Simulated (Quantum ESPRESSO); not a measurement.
# Bands by layer and vacuum level of monolayer T-GeI2, strain +2 %, part 3 of 3

How far below the vacuum do the levels of monolayer T-GeI2, strain +2 % lie, and where along the normal do they sit? Spin–orbit coupling is left out of the bands unless a step names it.

Quantum ESPRESSO 7.5; DFT, PBEsol, plane waves, ultrasoft GBRV pseudopotentials, scalar-relativistic.

So far, gap on the k-mesh (eV): step 2 (relaxing the atoms) 2.00; step 3 (self-consistent run) 2.00.

### Step 5. Bands by layer

The bands are solved at chosen points on the fixed potential, and their plane-wave coefficients give each state's share by layer.

Input file bands.in:

```
&control
  calculation = 'bands'
  prefix = 'pes'
  outdir = './tmp'
  pseudo_dir = './pp'
  verbosity = 'high'
/
&system
  ibrav = 0
  nat = 3
  ntyp = 2
  ecutwfc = 40.0
  ecutrho = 200.0
  occupations = 'smearing'
  nbnd = 22
  smearing = 'fd'
  degauss = 0.00147
/
&electrons
  conv_thr = 1.8e-08
  mixing_beta = 0.3
  electron_maxstep = 120
  mixing_mode = 'local-TF'
  diago_full_acc = .true.
/
ATOMIC_SPECIES
I 126.9045 i_pbesol_v1.uspp.F.UPF
Ge 72.6300 ge_pbesol_v1.4.uspp.F.UPF
CELL_PARAMETERS angstrom
 4.212599840 0.000000000 0.000000000
 -2.106299920 3.648216770 0.000000000
 0.000000000 0.000000000 18.394999620
ATOMIC_POSITIONS crystal
I 0.333333330 0.666666670 0.592721950
Ge 0.000000000 0.000000000 0.500000000
I 0.666666670 0.333333330 0.407278050
K_POINTS crystal
48
 0.33333333 0.33333333 0.00000000 1
 0.31666667 0.31666667 0.00000000 1
 0.30000000 0.30000000 0.00000000 1
 0.28333333 0.28333333 0.00000000 1
 0.26666667 0.26666667 0.00000000 1
 0.25000000 0.25000000 0.00000000 1
 ! [... 40 more points ...]
 0.36666667 0.26666667 0.00000000 1
 0.35000000 0.30000000 0.00000000 1
```

Started as:

```console
$ OMP_NUM_THREADS=1 mpirun -n 4 pw.x -nk 4 -in bands.in > bands.out
```

The program printed:

```text
[banner, memory and clock lines left out]
Program PWSCF v.7.5 starts

          URL

     Atomic positions and unit cell read from directory:
     ./tmp/pes.save/

     Message from routine setup:
     using ibrav=0 with symmetry is DISCOURAGED, use correct ibrav instead

     G-vector sticks info

     bravais-lattice index     =            0
     lattice parameter (alat)  =       7.9607  a.u.
     unit-cell volume          =    1907.7753 (a.u.)^3
     number of atoms/cell      =            3
     number of atomic types    =            2
     number of electrons       =        28.00
     number of Kohn-Sham states=           22
     kinetic-energy cutoff     =      40.0000  Ry
     charge density cutoff     =     200.0000  Ry
     Exchange-correlation= SLA  PW   PSX  PSC
                           (   1   4  10   8   0   0   0)

     celldm(1)=   7.960660  celldm(2)=   0.000000  celldm(3)=   0.000000
     celldm(4)=   0.000000  celldm(5)=   0.000000  celldm(6)=   0.000000

     crystal axes: (cart. coord. in units of alat)
               a(1) = (   1.000000   0.000000   0.000000 )
               a(2) = (  -0.500000   0.866025   0.000000 )
               a(3) = (   0.000000   0.000000   4.366662 )

     reciprocal axes: (cart. coord. in units 2 pi/alat)
               b(1) = (  1.000000  0.577351 -0.000000 )
               b(2) = (  0.000000  1.154701  0.000000 )
               b(3) = (  0.000000 -0.000000  0.229008 )

     PseudoPot. # 1 for I  read from file:
     ./pp/i_pbesol_v1.uspp.F.UPF
     Pseudo is Ultrasoft + core correction, Zval =  7.0
     Generated by new atomic code, or converted to UPF format
     Using radial grid of  893 points,  6 beta functions with:
                l(1) =   0
                l(2) =   0
                l(3) =   1
                l(4) =   1
                l(5) =   2
                l(6) =   2
     Q(r) pseudized with  8 coefficients,  rinner =    1.500   1.500   1.500
                                                       1.500   1.500

     PseudoPot. # 2 for Ge read from file:
     ./pp/ge_pbesol_v1.4.uspp.F.UPF
     Pseudo is Ultrasoft + core correction, Zval = 14.0
     Generated by new atomic code, or converted to UPF format
     Using radial grid of  873 points,  6 beta functions with:
                l(1) =   0
                l(2) =   0
                l(3) =   1
                l(4) =   1
                l(5) =   2
                l(6) =   2
     Q(r) pseudized with  8 coefficients,  rinner =    1.400   1.400   1.400
                                                       1.400   1.400

     atomic species   valence    mass     pseudopotential
     I                 7.00   126.90450     I ( 1.00)
     Ge               14.00    72.63000     Ge( 1.00)

     12 Sym. Ops., with inversion, found

                                    s                        frac. trans.

      isym =  1     identity

 cryst.   s( 1) = (     1          0          0      )
                  (     0          1          0      )
                  (     0          0          1      )

 cart.    s( 1) = (  1.0000000 -0.0000000  0.0000000 )
                  (  0.0000000  1.0000000  0.0000000 )
                  (  0.0000000  0.0000000  1.0000000 )

      isym =  2     180 deg rotation - cart. axis [1,0,0]

 cryst.   s( 2) = (     1          0          0      )
                  (    -1         -1          0      )
                  (     0          0         -1      )

 cart.    s( 2) = (  1.0000000  0.0000000  0.0000000 )
                  (  0.0000000 -1.0000000  0.0000000 )
                  (  0.0000000  0.0000000 -1.0000000 )

      isym =  3     120 deg rotation - cryst. axis [0,0,1]

 cryst.   s( 3) = (     0          1          0      )
                  (    -1         -1          0      )
                  (     0          0          1      )

 cart.    s( 3) = ( -0.5000000 -0.8660258  0.0000000 )
[...]
isym =  4     120 deg rotation - cryst. axis [0,0,-1]

 cryst.   s( 4) = (    -1         -1          0      )
[...]
cart.    s( 4) = ( -0.5000000  0.8660258  0.0000000 )
[...]
isym =  5     180 deg rotation - cryst. axis [0,1,0]

 cryst.   s( 5) = (    -1         -1          0      )
[...]
cart.    s( 5) = ( -0.5000000 -0.8660258  0.0000000 )
[...]
isym =  6     180 deg rotation - cryst. axis [1,1,0]

 cryst.   s( 6) = (     0          1          0      )
[...]
cart.    s( 6) = ( -0.5000000  0.8660258  0.0000000 )
[...]
isym =  7     inversion

 cryst.   s( 7) = (    -1          0          0      )
[...]
cart.    s( 7) = ( -1.0000000  0.0000000  0.0000000 )
[...]
isym =  8     inv. 180 deg rotation - cart. axis [1,0,0]

 cryst.   s( 8) = (    -1          0          0      )
[...]
cart.    s( 8) = ( -1.0000000 -0.0000000  0.0000000 )
[...]
isym =  9     inv. 120 deg rotation - cryst. axis [0,0,1]

 cryst.   s( 9) = (     0         -1          0      )
[...]
cart.    s( 9) = (  0.5000000  0.8660258  0.0000000 )
[...]
isym = 10     inv. 120 deg rotation - cryst. axis [0,0,-1]

 cryst.   s(10) = (     1          1          0      )
[...]
k(    2) = (   0.3166667   0.5484830   0.0000000), wk =   0.0416667
        k(    3) = (   0.3000000   0.5196155   0.0000000), wk =   0.0416667
        k(    4) = (   0.2833333   0.4907480   0.0000000), wk =   0.0416667
        k(    5) = (   0.2666667   0.4618804   0.0000000), wk =   0.0416667
        k(    6) = (   0.2500000   0.4330129   0.0000000), wk =   0.0416667
        k(    7) = (   0.2333333   0.4041454   0.0000000), wk =   0.0416667
        k(    8) = (   0.2166667   0.3752779   0.0000000), wk =   0.0416667
        k(    9) = (   0.2000000   0.3464103   0.0000000), wk =   0.0416667
        k(   10) = (   0.1833333   0.3175428   0.0000000), wk =   0.0416667
[...]
cryst. coord.
[...]
k(   44) = (   0.4166667   0.1666667   0.0000000), wk =   0.0416667
        k(   45) = (   0.4000000   0.2000000   0.0000000), wk =   0.0416667
        k(   46) = (   0.3833333   0.2333333   0.0000000), wk =   0.0416667
        k(   47) = (   0.3666667   0.2666667   0.0000000), wk =   0.0416667
        k(   48) = (   0.3500000   0.3000000   0.0000000), wk =   0.0416667

     Dense  grid:    90943 G-vectors     FFT dimensions: (  36,  36, 160)

     Smooth grid:    65017 G-vectors     FFT dimensions: (  36,  36, 144)

     Dynamical RAM for                 wfc:       2.74 MB

     Dynamical RAM for     wfc (w. buffer):       2.74 MB

     Dynamical RAM for           str. fact:       2.78 MB

     Dynamical RAM for           local pot:       0.00 MB

     Dynamical RAM for          nlocal pot:       6.72 MB

     Dynamical RAM for                qrad:       2.27 MB

     Dynamical RAM for          rho,v,vnew:       8.91 MB

     Dynamical RAM for           G-vectors:       5.70 MB

     Dynamical RAM for          h,s,v(r/c):       0.09 MB

     Dynamical RAM for          <psi|beta>:       0.02 MB

     Dynamical RAM for                 psi:       5.47 MB

     Dynamical RAM for                hpsi:       5.47 MB

     Dynamical RAM for                spsi:       5.47 MB

     Dynamical RAM for      wfcinit/wfcrot:       5.48 MB

     Dynamical RAM for           addusdens:      66.26 MB

     Check: negative core charge=   -0.000002

     The potential is recalculated from file :
     ./tmp/pes.save/charge-density

     negative rho (up, down):  7.197E-05 0.000E+00
     Starting wfcs are   17 randomized atomic wfcs +    5 random wfcs

     Band Structure Calculation
     Davidson diagonalization with overlap

     Computing kpt #:     1  of    12 on this pool

     Computing kpt #:     2  of    12 on this pool

     Computing kpt #:     3  of    12 on this pool

     Computing kpt #:     4  of    12 on this pool

     Computing kpt #:     5  of    12 on this pool

     Computing kpt #:     6  of    12 on this pool

     Computing kpt #:     7  of    12 on this pool

     Computing kpt #:     8  of    12 on this pool

     Computing kpt #:     9  of    12 on this pool

     Computing kpt #:    10  of    12 on this pool

     Computing kpt #:    11  of    12 on this pool

     Computing kpt #:    12  of    12 on this pool

     ethr =  6.43E-11,  avg # of iterations = 56.6

     End of band structure calculation

          k = 0.3333 0.5774 0.0000 (  8190 PWs)   bands (ev):

   -26.2368 -26.2368 -26.2292 -26.2283 -26.2283 -13.9167 -13.9167  -9.7839
    -5.6511  -5.6511  -5.3401  -3.5886  -3.5886  -2.3751   1.5620   1.5620
     2.0449   4.8750   5.3621   5.3621   5.6736   6.0732

          k = 0.3167 0.5485 0.0000 (  8180 PWs)   bands (ev):

   -26.2370 -26.2365 -26.2292 -26.2284 -26.2281 -13.9407 -13.8995  -9.7786
    -5.6750  -5.6468  -5.2928  -3.6427  -3.5375  -2.3731   1.4692   1.6485
     2.0315   4.7960   5.1432   5.5040   5.6950   6.1378

          k = 0.3000 0.5196 0.0000 (  8176 PWs)   bands (ev):

   -26.2372 -26.2363 -26.2293 -26.2286 -26.2279 -13.9751 -13.8865  -9.7610
    -5.7264  -5.6181  -5.1866  -3.7053  -3.4831  -2.3647   1.3701   1.7279
     1.9964   4.6719   4.8950   5.4339   5.7156   6.1953

          k = 0.2833 0.4907 0.0000 (  8182 PWs)   bands (ev):

   -26.2374 -26.2361 -26.2294 -26.2287 -26.2278 -14.0202 -13.8786  -9.7294
    -5.7676  -5.5696  -5.0566  -3.7688  -3.4300  -2.3492   1.2723   1.7919
     1.9454   4.5579   4.6550   5.2657   5.6908   6.1024

          k = 0.2667 0.4619 0.0000 (  8174 PWs)   bands (ev):

   -26.2375 -26.2359 -26.2294 -26.2289 -26.2277 -14.0756 -13.8765  -9.6829
    -5.7851  -5.5065  -4.9152  -3.8242  -3.3819  -2.3280   1.1823   1.8328
     1.8834   4.4338   4.4676   5.0763   5.5834   5.8728

          k = 0.2500 0.4330 0.0000 (  8174 PWs)   bands (ev):

[...]
1.8439   4.2356   4.4054   4.8847   5.4083   5.6707

          k = 0.2333 0.4041 0.0000 (  8168 PWs)   bands (ev):

[...]
1.8208   4.0628   4.3720   4.6958   5.2051   5.4991

          k = 0.2167 0.3753 0.0000 (  8170 PWs)   bands (ev):

[...]
1.7620   3.9164   4.3590   4.5183   4.9982   5.3530

          k = 0.2000 0.3464 0.0000 (  8168 PWs)   bands (ev):

[...]
1.6693   3.7968   4.2793   4.4392   4.8004   5.2193

          k = 0.1833 0.3175 0.0000 (  8156 PWs)   bands (ev):

[...]
1.5731   3.7026   4.1089   4.4818   4.6201   5.0844

[...]
k = 0.4167 0.4330 0.0000 (  8170 PWs)   bands (ev):

[...]
1.8009   3.4838   5.5131   5.5988   5.6416   5.9833

          k = 0.4000 0.4619 0.0000 (  8182 PWs)   bands (ev):

[...]
1.8014   3.7455   5.4452   5.5869   5.6649   6.0872

          k = 0.3833 0.4907 0.0000 (  8184 PWs)   bands (ev):

[...]
-5.8602  -5.4913  -5.0670  -3.6675  -3.5107  -2.4060   1.3512   1.7347
     1.8754   4.0501   5.4099   5.5263   5.6997   6.1519

          k = 0.3667 0.5196 0.0000 (  8172 PWs)   bands (ev):

   -26.2373 -26.2362 -26.2293 -26.2285 -26.2279 -13.9594 -13.8961  -9.7684
    -5.7749  -5.5748  -5.1885  -3.6599  -3.5225  -2.3818   1.4040   1.7009
     1.9728   4.3875   5.4189   5.4210   5.7244   6.1649

          k = 0.3500 0.5485 0.0000 (  8198 PWs)   bands (ev):

   -26.2370 -26.2365 -26.2292 -26.2284 -26.2281 -13.9371 -13.9023  -9.7795
    -5.6946  -5.6278  -5.2930  -3.6314  -3.5480  -2.3752   1.4774   1.6411
     2.0285   4.7182   5.3125   5.4442   5.7088   6.1078

     XML data file, pseudopotentials, collected wavefunctions

                                        0.00s GPU  (     708 calls)
```

It took 35 s on 4 MPI ranks of Arm Neoverse V2, shared host; 2.4 min of CPU time.

A(k,E), total over k along the path and E. Zero: valence-band maximum.

Values in eV⁻¹, 12 rows by 16 columns, each cell a mean:
```
0.54 0.40 0.29 0.24 0.28 0.56 0.86 0.73 0.36 0.28 0.39 0.74 0.93 0.60 0.32 0.52
2.20 2.15 1.93 1.75 1.01 0.32 0.22 0.24 0.66 1.52 1.75 1.78 1.77 2.07 2.40 2.22
0.19 0.41 0.78 1.07 1.82 2.30 1.90 2.12 2.07 1.27 1.02 0.96 0.94 0.65 0.26 0.19
0.07 0.08 0.09 0.12 0.18 0.42 0.92 0.68 0.29 0.16 0.11 0.10 0.10 0.08 0.07 0.07
0.10 0.11 0.14 0.17 0.21 0.20 0.17 0.18 0.20 0.15 0.10 0.08 0.08 0.08 0.09 0.10
0.92 0.93 0.95 0.96 0.99 1.13 1.15 1.19 1.13 1.07 0.82 0.36 0.27 0.55 0.90 0.92
1.55 1.32 1.32 1.78 2.27 2.97 3.98 3.54 2.40 1.80 2.00 2.41 2.47 2.15 1.64 1.58
0.54 0.98 1.52 1.31 1.86 1.60 0.67 1.02 1.93 1.94 1.75 1.59 1.55 1.07 0.66 0.52
2.03 1.83 1.62 1.65 0.63 0.13 0.09 0.11 0.33 0.95 0.85 0.66 0.69 1.20 1.74 2.01
0.79 0.78 0.43 0.14 0.07 0.05 0.05 0.05 0.06 0.11 0.48 0.86 0.89 0.90 0.91 0.81
0.07 0.07 0.06 0.04 0.04 0.05 0.04 0.05 0.04 0.04 0.05 0.07 0.09 0.08 0.07 0.07
0.03 0.03 0.03 0.02 0.08 0.24 0.30 0.27 0.16 0.02 0.02 0.03 0.03 0.03 0.03 0.03
```
Columns: k along the path (Å⁻¹) from 0 to 2.35; rows upwards: E (eV) from -6.45 to 5.10.

A(k,E), top over k along the path and E. Zero: valence-band maximum.

Ten even steps from '0' (0.01 eV⁻¹) to '9' (1.52 eV⁻¹), each cell a mean:
```
000000000012221000001122210000
111100000000000000000000000111
333333210000000001223333333433
111111232100000122211111132111
000001112332223211111111100000
000000000112122110000000000000
000000000000000000000000000000
000000000000000000000000000000
000000000000000000000000000000
111112222210001221000000000011
222211111123332112321100012222
111222234568985433445655531111
554334555567678753333344455555
111233322431112345421111111111
001221134100000121234444432100
333223420000000002200000123333
544321000000000000122100011345
000000000000000000000122221100
000000000000000000000000000000
000000000000000000000000000000
000000000000000000000000000000
000000000000000000000000000000
```
Columns: k along the path (Å⁻¹) from 0 to 2.35; rows upwards: E (eV) from -6.45 to 5.10.

A(k,E), middle over k along the path and E. Zero: valence-band maximum.

Values in eV⁻¹, 12 rows by 16 columns, each cell a mean:
```
0.09 0.09 0.07 0.04 0.03 0.03 0.04 0.04 0.03 0.05 0.08 0.16 0.19 0.13 0.07 0.09
0.67 0.60 0.49 0.44 0.26 0.09 0.06 0.07 0.18 0.45 0.56 0.58 0.58 0.62 0.67 0.68
0.06 0.14 0.29 0.37 0.58 0.75 0.73 0.75 0.66 0.37 0.22 0.17 0.15 0.12 0.08 0.06
0.02 0.02 0.02 0.03 0.05 0.09 0.16 0.13 0.07 0.04 0.02 0.02 0.02 0.02 0.02 0.02
0.02 0.02 0.02 0.03 0.04 0.03 0.03 0.03 0.03 0.02 0.02 0.01 0.01 0.01 0.02 0.02
0.14 0.14 0.15 0.15 0.15 0.17 0.18 0.18 0.16 0.16 0.13 0.05 0.04 0.09 0.14 0.14
0.13 0.10 0.09 0.12 0.16 0.26 0.40 0.34 0.21 0.13 0.17 0.24 0.25 0.19 0.13 0.13
0.05 0.08 0.13 0.14 0.26 0.22 0.07 0.13 0.25 0.24 0.25 0.25 0.26 0.16 0.07 0.05
0.30 0.31 0.31 0.29 0.10 0.02 0.01 0.01 0.05 0.17 0.13 0.11 0.12 0.21 0.29 0.30
0.15 0.13 0.06 0.02 0.01 0.01 0.01 0.01 0.01 0.02 0.08 0.14 0.14 0.14 0.15 0.15
0.01 0.01 0.01 0.01 0.01 0.01 0.01 0.01 0.01 0.01 0.01 0.01 0.01 0.01 0.01 0.01
0.00 0.00 0.00 0.00 0.03 0.10 0.12 0.11 0.06 0.00 0.00 0.00 0.00 0.00 0.00 0.00
```
Columns: k along the path (Å⁻¹) from 0 to 2.35; rows upwards: E (eV) from -6.45 to 5.10.

Peaks of A(k,E) at the labelled points: for each region the eleven nearest the zero at most, each over 6 % of that point's highest, and the highest may be left out; weight and spread sum the levels within three half widths or 0.3 eV, so near peaks share levels. Peaks of the spectral function, the first 40 of 57 rows:

| point | weight on | E (eV) | A (1/eV) | weight near the peak | rms spread of levels (eV) |
| --- | --- | --- | --- | --- | --- |
| K | total | -3.51 | 4.679 | 3 | 0.147 |
| K | total | -3.23 | 3.017 | 3 | 0.147 |
| K | total | -1.45 | 4.313 | 2 | 0 |
| K | total | -0.25 | 2.205 | 1 | 0 |
| K | total | 3.69 | 4.438 | 2 | 0 |
| K | total | 4.17 | 2.515 | 1 | 0 |
| K | top | -3.51 | 1.237 | 0.845 | 0.152 |
| K | top | -3.23 | 0.93 | 0.845 | 0.152 |
| K | top | -1.45 | 1.462 | 0.679 | 0 |
| K | top | -0.25 | 0.791 | 0.36 | 0 |
| K | top | 3.69 | 0.906 | 0.404 | 0 |
| K | top | 4.17 | 0.601 | 0.245 | 0 |
| K | middle | -3.51 | 0.933 | 0.474 | 0.089 |
| K | middle | -1.45 | 0.351 | 0.16 | 0 |
| K | middle | -0.25 | 0.338 | 0.155 | 0 |
| K | middle | 3.69 | 1.606 | 0.747 | 0 |
| Γ | total | -1.57 | 2.884 | 3 | 0.197 |
| Γ | total | -1.15 | 5.767 | 5 | 0.246 |
| Γ | total | -0.93 | 5.821 | 5 | 0.221 |
| Γ | total | -0.61 | 3.155 | 3 | 0.164 |
| Γ | total | 2.01 | 2.35 | 1 | 0 |
| Γ | total | 2.71 | 4.37 | 2 | 0 |
| Γ | total | 5.05 | 2.496 | 2 | 0.193 |
| Γ | top | -1.57 | 0.881 | 0.918 | 0.196 |
| Γ | top | -1.15 | 1.829 | 1.642 | 0.244 |
| Γ | top | -0.93 | 1.988 | 1.551 | 0.198 |
| Γ | top | 2.01 | 0.448 | 0.192 | 0 |
| Γ | top | 2.71 | 0.691 | 0.312 | 0 |
| Γ | top | 5.05 | 0.618 | 0.569 | 0.19 |
| Γ | middle | -1.57 | 0.261 | 0.343 | 0.176 |
| Γ | middle | -1.17 | 0.669 | 0.449 | 0.214 |
| Γ | middle | -0.59 | 0.535 | 0.322 | 0.163 |
| Γ | middle | 2.01 | 0.372 | 0.137 | 0 |
| Γ | middle | 2.71 | 1.803 | 0.844 | 0 |
| M | total | -4.05 | 2.178 | 1 | 0 |
| M | total | -2.51 | 4.086 | 2 | 0.039 |
| M | total | -1.39 | 2.838 | 3 | 0.186 |
| M | total | -1.05 | 3.975 | 3 | 0.186 |
| M | total | 2.89 | 2.263 | 1 | 0 |
| M | total | 3.69 | 2.807 | 2 | 0.127 |

States with weight above 0.08 nearest the zero at K of the zone, within the window kept, -6.8 to 5.1 eV (levels that the program groups as degenerate share a row):

| E (eV) | weight, total | weight, top | weight, middle |
| --- | --- | --- | --- |
| -3.52 | 2.00 | 0.52 | 0.43 |
| -3.21 | 1.00 | 0.33 | 0.04 |
| -1.46 | 2.00 | 0.68 | 0.16 |
| -0.25 | 1.00 | 0.36 | 0.15 |
| 3.69 | 2.00 | 0.40 | 0.75 |
| 4.17 | 1.00 | 0.24 | 0.11 |

States with weight above 0.08 nearest the zero at Γ of the zone, within the window kept, -6.8 to 5.1 eV (levels that the program groups as degenerate share a row):

| E (eV) | weight, total | weight, top | weight, middle |
| --- | --- | --- | --- |
| -6.60 | 1.00 | 0.17 | 0.42 |
| -1.60 | 1.00 | 0.30 | 0.08 |
| -1.18 | 2.00 | 0.62 | 0.26 |
| -0.93 | 2.00 | 0.72 | 0.11 |
| -0.58 | 1.00 | 0.21 | 0.22 |
| 2.00 | 1.00 | 0.19 | 0.14 |
| 2.71 | 2.00 | 0.31 | 0.84 |
| 5.05 | 1.00 | 0.24 | 0.03 |

States with weight above 0.08 nearest the zero at M of the zone, within the window kept, -6.8 to 5.1 eV (levels that the program groups as degenerate share a row):

| E (eV) | weight, total | weight, top | weight, middle |
| --- | --- | --- | --- |
| -4.05 | 1.00 | 0.28 | 0.15 |
| -2.55 | 1.00 | 0.28 | 0.17 |
| -2.47 | 1.00 | 0.26 | 0.19 |
| -1.42 | 1.00 | 0.34 | 0.09 |
| -1.10 | 1.00 | 0.39 | 0.02 |
| -0.98 | 1.00 | 0.28 | 0.19 |
| 2.89 | 1.00 | 0.23 | 0.13 |
| 3.67 | 1.00 | 0.21 | 0.42 |
| 3.93 | 1.00 | 0.24 | 0.27 |
| 5.00 | 1.00 | 0.28 | 0.18 |

### Step 6. Results

| Item | Value |
| --- | --- |
| ionisation potential | 5.80 eV |
| electron affinity (Kohn–Sham) | 3.83 eV |

The valence top of monolayer T-GeI2, strain +2 % lies 5.80 eV below the vacuum and the lowest empty level 3.83 eV. The gap on the path is indirect, from a point between K and Γ to Γ. The strain counts from the parent's lattice, not from this functional's own. Where the k-mesh misses a band edge that the path finds, ionisation potential and affinity are moved to the path's edges (step: bands potential). Spin–orbit coupling is left out, which matters for the heavy atoms here. The affinity uses the Kohn–Sham gap, which is too small, so the true affinity is lower and the true ionisation potential usually higher.

[Logs are printed without paths, hosts, clocks, repeated set-up lines and the standing remarks that a program may print on its own settings, such as how far it seeks lower states.]

[Hosts, paths, dates, database ids (printed as entryN), source tags and the programs' standing remarks are cut or masked in the printed files.]

[Maps of the electrostatic potential energy from the unnamed code leave out the sawtooth potential of an applied field or a dipole correction, so their vacuum need not be flat; work functions include it.]
